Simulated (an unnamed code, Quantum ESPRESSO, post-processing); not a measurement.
# Al(100) under a row of overlayers, part 7 of 7

Wanted: work-function changes of Al(100) along a row of adsorbates.

Quantum ESPRESSO 7.5; plane-wave DFT, PBEsol, GBRV ultrasoft pseudopotentials; geometry by the unnamed code with PAW datasets.

So far. Step 12 (SCF with pw.x, Cl overlayer): The covered face stands at 4.44 eV against 4.24 eV when clean. Step 12 (SCF with pw.x, Cl overlayer): Inside the slab this potential holds the local part of the pseudopotentials, which can be repulsive at the nuclei; only its value in the vacuum has a meaning of its own.

### Step 13. Projections on atomic orbitals, Cl overlayer

Input file Cl.pdos.in:

```
&projwfc
  prefix = 'Cl.esm'
  outdir = './out'
  filpdos = 'Cl.pdos'
  Emin = -12.371
  Emax = -0.371
  DeltaE = 0.1
  ngauss = 0
  degauss = 0.01
/
```

Run with:

```bash
$ OMP_NUM_THREADS=1 mpirun -n 2 projwfc.x -in Cl.pdos.in > Cl.pdos.out
```

The program printed:

```text
[banner, memory and clock lines left out]
Program PROJWFC v.7.5 starts

          URL

     ./out/Cl.esm.save/

     IMPORTANT: XC functional enforced from input :
     Exchange-correlation= PBESOL
                           (   1   4  10   8   0   0   0)
     Any further DFT definition will be discarded
     Please, verify this is what you really want

     negative rho (up, down):  1.433E-02 0.000E+00

     Gaussian broadening (read from input): ngauss,degauss=   0    0.010000

     Calling projwave ....

  Problem Sizes
  natomwfc =           24
  nbnd     =           15
  nkstot   =           15
  npwx     =         3298
  nkb      =           63

     Atomic states used for projection
     (read from pseudopotential files):

     state #   1: atom   1 (Al ), wfc  1 (l=0 m= 1)
     state #   2: atom   1 (Al ), wfc  2 (l=1 m= 1)
     state #   3: atom   1 (Al ), wfc  2 (l=1 m= 2)
     state #   4: atom   1 (Al ), wfc  2 (l=1 m= 3)
     state #   5: atom   2 (Al ), wfc  1 (l=0 m= 1)
     state #   6: atom   2 (Al ), wfc  2 (l=1 m= 1)
     state #   7: atom   2 (Al ), wfc  2 (l=1 m= 2)
     state #   8: atom   2 (Al ), wfc  2 (l=1 m= 3)
     state #   9: atom   3 (Al ), wfc  1 (l=0 m= 1)
     state #  10: atom   3 (Al ), wfc  2 (l=1 m= 1)
     state #  11: atom   3 (Al ), wfc  2 (l=1 m= 2)
     state #  12: atom   3 (Al ), wfc  2 (l=1 m= 3)
     state #  13: atom   4 (Al ), wfc  1 (l=0 m= 1)
     state #  14: atom   4 (Al ), wfc  2 (l=1 m= 1)
     state #  15: atom   4 (Al ), wfc  2 (l=1 m= 2)
     state #  16: atom   4 (Al ), wfc  2 (l=1 m= 3)
     state #  17: atom   5 (Al ), wfc  1 (l=0 m= 1)
     state #  18: atom   5 (Al ), wfc  2 (l=1 m= 1)
     state #  19: atom   5 (Al ), wfc  2 (l=1 m= 2)
     state #  20: atom   5 (Al ), wfc  2 (l=1 m= 3)
     state #  21: atom   6 (Cl ), wfc  1 (l=0 m= 1)
     state #  22: atom   6 (Cl ), wfc  2 (l=1 m= 1)
     state #  23: atom   6 (Cl ), wfc  2 (l=1 m= 2)
     state #  24: atom   6 (Cl ), wfc  2 (l=1 m= 3)

[... projections of each state ...]
Lowdin Charges:

     Atom #   1: total charge =   2.9558, s =  1.0904,
     Atom #   1: total charge =   2.9558, p =  1.8654, pz=  0.5754, px=  0.6450, py=  0.6450,
     Atom #   2: total charge =   2.9492, s =  0.9281,
     Atom #   2: total charge =   2.9492, p =  2.0211, pz=  0.6754, px=  0.6729, py=  0.6729,
     Atom #   3: total charge =   2.9763, s =  0.9279,
     Atom #   3: total charge =   2.9763, p =  2.0484, pz=  0.6804, px=  0.6840, py=  0.6840,
     Atom #   4: total charge =   2.9771, s =  0.8880,
     Atom #   4: total charge =   2.9771, p =  2.0891, pz=  0.7269, px=  0.6811, py=  0.6811,
     Atom #   5: total charge =   2.7208, s =  0.9692,
     Atom #   5: total charge =   2.7208, p =  1.7516, pz=  0.5236, px=  0.6140, py=  0.6140,
     Atom #   6: total charge =   7.1289, s =  1.8476,
     Atom #   6: total charge =   7.1289, p =  5.2813, pz=  1.7788, px=  1.7512, py=  1.7512,
     Spilling Parameter:   0.0133

Note: The following floating-point exceptions are signalling: IEEE_DIVIDE_BY_ZERO IEEE_UNDERFLOW_FLAG
Note: The following floating-point exceptions are signalling: IEEE_DIVIDE_BY_ZERO IEEE_UNDERFLOW_FLAG
```

This step gave:

| Quantity | Value |
| --- | --- |
| spilling of the projection | 0.0133 |

Projected DOS an atom over height of the atomic layer and energy from the Fermi level. Columns are the atomic layers from the bottom up.

Values in states/eV, 22 rows by 6 columns, each cell a mean:
```
0.61 0.37 0.55 0.40 0.61 0.17
0.43 0.30 0.29 0.23 0.40 0.10
0.59 0.41 0.36 0.37 0.37 0.14
0.41 0.46 0.25 0.34 0.49 0.06
0.56 0.29 0.35 0.25 0.25 0.10
0.41 0.39 0.57 0.46 0.26 0.10
0.51 0.39 0.40 0.37 0.32 0.12
0.60 0.23 0.36 0.17 0.30 0.33
0.38 0.37 0.25 0.33 0.19 0.58
0.43 0.29 0.27 0.35 0.16 0.79
0.54 0.61 0.49 0.60 0.32 0.92
0.21 0.14 0.22 0.15 0.17 0.76
0.38 0.44 0.60 0.51 0.22 0.89
0.24 0.21 0.19 0.26 0.09 0.49
0.37 0.27 0.23 0.37 0.14 1.25
0.23 0.35 0.27 0.28 0.15 0.68
0.22 0.26 0.26 0.24 0.18 0.95
0.26 0.34 0.39 0.32 0.31 0.83
0.22 0.30 0.24 0.27 0.35 0.96
0.16 0.23 0.22 0.18 0.27 0.62
0.19 0.23 0.18 0.18 0.25 0.56
0.15 0.28 0.26 0.22 0.35 0.59
```
Columns: height of the atomic layer (Å) from -4.79 to 4.79 (not evenly spaced); rows upwards: energy from the Fermi level (eV) from -8.00 to 1.50.

The atomic orbitals miss 1.3 % of the occupied states; for empty states the projections can miss much more.

### Step 14. The series side by side

Against the clean face, with Pauling's electronegativity for orientation:

```
overlayer  electronegativity  height over the top plane (Å)  change of work function (eV)  step from the unnamed code's dipole (eV)
        H                2.2                           0.73                         -0.25                           -0.33
        O               3.44                           0.58                         -0.35                           -0.47
       Cl               3.16                           1.64                         +0.20                           +0.20
```

All levels:

```
level  covered face (eV)  bare face (eV)  unnamed, covered face (eV)  dipole by the unnamed code (e Å)
clean              4.244           4.245                      4.221                 7.90e-5
    H               3.99           4.306                      3.934                 0.01501
    O              3.891           4.334                      3.828                 0.02138
   Cl              4.443           4.299                      4.398               -0.008797
```

### Step 15. By hand

Under O the faces differ by -0.44 eV. By the Helmholtz relation p = −Δφ A/180.95 = +0.0201 e Å a cell, or +0.10 D; the unnamed code's dipole is +0.0214 e Å.

### Step 16. Summary of results

| Quantity | Value |
| --- | --- |
| work function of the clean face | 4.24 eV |
| change under H | -0.25 eV |
| change under O | -0.35 eV |
| change under Cl | +0.20 eV |

On a clean face of 4.24 eV the changes run from -0.35 eV (O) to +0.20 eV (Cl) (PBEsol, GBRV ultrasoft). Electronegativity alone doesn't order the changes: height, charge transfer and the push-back of the metal's own spill-out all enter the dipole. Of 4 overlayers planned, 3 are shown; the others were not run or did not converge. O lowers the work function although electronegative. The bare face moves by 0.09 eV over the row; it should not move at all, so the changes above are uncertain by about as much. Full 1×1 monolayers on one site are model structures; at this coverage neighbours depolarise each other, and real layers may take other sites or reconstruct. The upper layers were relaxed under PBE at the tabulated lattice constant.

Calculation against experiment:

```
                             quantity  measured  PBEsol, GBRV ultrasoft, clean
work function (clean (100) face) (eV)      4.32                4.24 (-0.08 eV)
```

Measured values from arxiv:1702.08515 (2017).

How well it matches: The work function is off by -0.08 eV: good agreement. The grades are ours: good and fair within 3 and 7 % for the work function. Other measurements of the same face can differ from the value quoted by 0.1 to 0.2 eV.

[Logs are printed without paths, hosts, clocks, repeated set-up lines and the standing remarks that a program may print on its own settings, such as how far it seeks lower states.]

[Hosts, paths, dates, database ids (printed as entryN), source tags and the programs' standing remarks are cut or masked in the printed files.]

[Maps of the electrostatic potential energy from the unnamed code leave out the sawtooth potential of an applied field or a dipole correction, so their vacuum need not be flat; planar profiles and work functions include it.]
